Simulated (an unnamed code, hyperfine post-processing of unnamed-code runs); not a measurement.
# Fermi-contact shifts in LiFeF3, part 2 of 2

Wanted: contact shifts and dipolar anisotropies of 7Li and 19F in paramagnetic LiFeF3 at 330 K.

DFT, r2SCAN, plane-wave PAW, default files, collinear spin, scalar-relativistic.

So far. Step 2 (Saturated spin state): Spin density in the ac plane of the conventional cell at fractional y = 0.000, with atoms of Fe and F and Li within 0.2 Å of it.

In doubt: where a d or f shell is part filled, a hybrid can land on a higher state (unnamed code), so the values of those runs are not to be relied on.

## (3) One ion reversed at a time

Above the ordering point the moments are not free: their couplings set the Weiss constant, which scales every shift. Reversing one ion measures these couplings, and shows at once how much of each shift that ion sends.

input.yaml reads:

```yaml
crystal:
  lattice:
    - [-2.825592, 2.825592, 3.909605]
    - [2.825592, -2.825592, 3.909605]
    - [2.825592, 2.825592, -3.909605]
  atoms:
    - { symbol: Fe, position: [0.5, 0.5, 0.0], spin: -3.4 }
    - { symbol: Fe, position: [0.0, 0.0, 0.0], spin: 3.4 }
    - { symbol: F, position: [0.75, 0.75, 0.0] }
    - { symbol: F, position: [0.25, 0.25, 0.0] }
    - { symbol: F, position: [0.1618426038, 0.3381573962, 0.5] }
    - { symbol: F, position: [0.3381573962, 0.8381573962, 0.1763147923] }
    - { symbol: F, position: [0.6618426038, 0.1618426038, 0.8236852077] }
    - { symbol: F, position: [0.8381573962, 0.6618426038, 0.5] }
    - { symbol: Li, position: [0.75, 0.25, 0.5] }
    - { symbol: Li, position: [0.25, 0.75, 0.5] }
magnetization:
  spin_polarized: true
kpoints:
  mp_grid: { grid: [5, 5, 5] }
scf:
  lower_state_search: "off"
  occupations: { method: fermi_dirac, width: 0.02 }
hamiltonian:
  xc: r2scan
output:
  efg: { contact_densities: true, quadrupole_moments_barn: { Li: -0.0401 } }
  forces: false
```

Run with:

```bash
$ dft run input.yaml --threads 4 --pin off --max-ram 8192MiB --backend cpu --events-out ev --progress --plain --runs-dir out
```

What it wrote:

```text
[a pick of lines, long numbers rounded; other set-up, energy and force rows are left out]
[...]
atom   1  Fe V_zz =   +17.082577   η = 0.0000   by run symmetry: allowed
[...]
atom   2  Fe V_zz =   +17.082576   η = 0.0000   by run symmetry: allowed
[...]
atom   3  F  V_zz =    +7.100903   η = 0.0000   by run symmetry: allowed
[...]
atom   4  F  V_zz =    +7.100903   η = 0.0000   by run symmetry: allowed
[...]
atom   5  F  V_zz =    +5.458098   η = 0.9971   by run symmetry: allowed
[...]
atom   6  F  V_zz =    +5.458098   η = 0.9971   by run symmetry: allowed
[...]
atom   7  F  V_zz =    +5.458098   η = 0.9971   by run symmetry: allowed
[...]
atom   8  F  V_zz =    +5.458098   η = 0.9971   by run symmetry: allowed
[...]
atom   9  Li V_zz =    -0.191020   η = 0.0000   by run symmetry: allowed   C_q = +0.1852 MHz
[...]
atom  10  Li V_zz =    -0.191020   η = 0.0000   by run symmetry: allowed   C_q = +0.1852 MHz
[...]
```

It took 17 s on 4 threads of Arm Neoverse V1, shared host; peak memory 1 GiB.

The parallel state has -14247.9704 eV at zero smearing. Each flip reverses one ion with all its periodic images. It gives an energy and, by half the change of the contact field, the share of that set of ions in each shift at 330 K (ppm; atoms of one site can get unlike shares):

| atom reversed | energy (eV) | change (meV) | Li | F(1) | F(2) |
| --- | --- | --- | --- | --- | --- |
| Fe1 | -14248.0738 | -103.3 | 6.8 | 18900 | 14700 |

In mean-field theory Θ = ΔE (S + 1) / (6 S k_B): Θ = -300 K. Couplings between an ion and its own images are missing, but in this cell they lie beyond the nearest magnetic neighbours. Θ = 0 is used for the shifts.

## (4) Cost against result

Spin transfer to the ligands hangs on how far the functional delocalises the open shell, so other levels show how much the fields depend on it.

Contact fields (T) with all moments parallel; times on 4 threads of Arm Neoverse V1, shared host. PBE0 ran on a 4×4×4 mesh, against 5×5×5 for the first row. Each level takes the cutoff that its files ask for.

| level | moment (μB) | time | Li | F(1) | F(2) |
| --- | --- | --- | --- | --- | --- |
| r2SCAN | 8.00 | 20 s | 0.00335 | 9.29 | 7.24 |
| PBEsol +U Fe 3 eV | 8.00 | 8.1 s | 0.0159 | 7.46 | 6.32 |
| LDA +U Fe 4 eV | 8.00 | 6.7 s | 0.0164 | 6.85 | 5.96 |
| PBE0 (in doubt) | 8.00 | 67 s | -0.00135 | 7.89 | 6.46 |

## (5) Shifts at temperature

The shift is δ = B · g μB (S + 1) / (3 k_B (T − Θ)) with g = 2; at 330 K and Θ = 0 K one tesla gives 4071 ppm. The anisotropy is a sum over point dipoles on the Fe ions, scaled alike; on atoms bound to Fe, spin in their own p shell adds an anisotropy that this leaves out.

| site | nucleus | δ_iso (ppm) | with the calculated Θ | reduced anisotropy (ppm) | asymmetry |
| --- | --- | --- | --- | --- | --- |
| Li | 7Li | 14 | 7.1 | -61 | 0.00 |
| F(1) | 19F | 37800 | 19800 | 7630 | 0.00 |
| F(2) | 19F | 29500 | 15500 | 4870 | 0.24 |

The reduced anisotropy is δ_zz − δ_iso, with zz the principal value farthest from δ_iso. The Weiss constant adds its own doubt: exchange couplings from semilocal functionals can miss even their sign, and a Θ lower by 100 K would lower every shift by 23 %.

## (6) A run that failed

One trial run was spoilt on purpose (too few bands).

Changes to input.yaml since step 3:

```diff
@@ -6,4 +6,4 @@
   atoms:
-    - { symbol: Fe, position: [0.5, 0.5, 0.0], spin: -3.4 }
-    - { symbol: Fe, position: [0.0, 0.0, 0.0], spin: 3.4 }
+    - { symbol: Fe, position: [0.5, 0.5, 0.0], spin: 4.0 }
+    - { symbol: Fe, position: [0.0, 0.0, 0.0], spin: 4.0 }
     - { symbol: F, position: [0.75, 0.75, 0.0] }
@@ -22,3 +22,5 @@
   lower_state_search: "off"
-  occupations: { method: fermi_dirac, width: 0.02 }
+  occupations: { method: fermi_dirac, width: 0.3 }
+  n_extra_bands: 0
+  max_iter: 50
 hamiltonian:
@@ -27,2 +29,2 @@
   efg: { contact_densities: true, quadrupole_moments_barn: { Li: -0.0401 } }
-  forces: false
+  forces: true
```

What it wrote:

```text
Error: inconsistent input (scf.n_extra_bands): n_bands = 40 cannot host the net starting moment |Σ_I m_I| = 8.0000 μB: with N_el = 80 the majority spin channel must hold (N_el + |M|)/2 = 44.0000 electrons at no more than one per band — at least 44 bands (40 bands cap the reachable moment at 2·n_bands − N_el = 0.0000 μB); raise scf.n_extra_bands until at least 44 bands are solved (omitted, it auto-derives to 57)
```

Wall time 0.11 s (4 threads); peak memory 0.083 GiB.

The program refused it. It gives no fields.

## (7) Summary of results

```yaml
spin_of_fe: 2.00
weiss_constant_mean_field_rough_not_used: -300 K
7li_contact_shift_at_330_k_theta_0_k: 14 ppm
19f_contact_shift_at_330_k_theta_0_k: 37800, 29500 ppm
```

What this shows: At 330 K the Fe moments shift 7Li on Li by 14 ppm, 19F on F(1) by 37800 ppm and 19F on F(2) by 29500 ppm, scaled with a pure Curie law. No measured Weiss constant is at hand, and the one from single flips is too rough to scale with, so the shifts are given for a pure Curie law; the couplings found are strong, so their size is uncertain by a factor of two or more. The calculated Θ of -300 K would multiply them by 0.52. Over the levels shown that keep the moment and carry no mark, the field at Li runs from 0.00335 T (r2SCAN) to 0.0164 T (LDA +U Fe 4 eV). All this holds only well above the ordering temperature and the strongest exchange, neither of which is computed. The orbital (chemical) shift and the pseudocontact shift from g anisotropy are not included. The moment is taken as spin only; Fe in this state can carry an orbital part, which raises the real effective moment. Couplings this strong may order the moments above this temperature, where no paramagnetic shift is seen. For anions bound to the magnetic ion the point-dipole anisotropy lacks the spin in their own p orbitals, and their lines are broad and relax fast. The dipole sum is for a spherical crystallite; bulk susceptibility, which broadens real lines, and quadrupolar couplings are left out.

[Logs are printed without paths, hosts, clocks, repeated set-up lines and the standing remarks that a program may print on its own settings, such as how far it seeks lower states.]

[Hosts, paths, dates, database ids (printed as entryN), source tags and the programs' standing remarks are cut or masked in the printed files.]
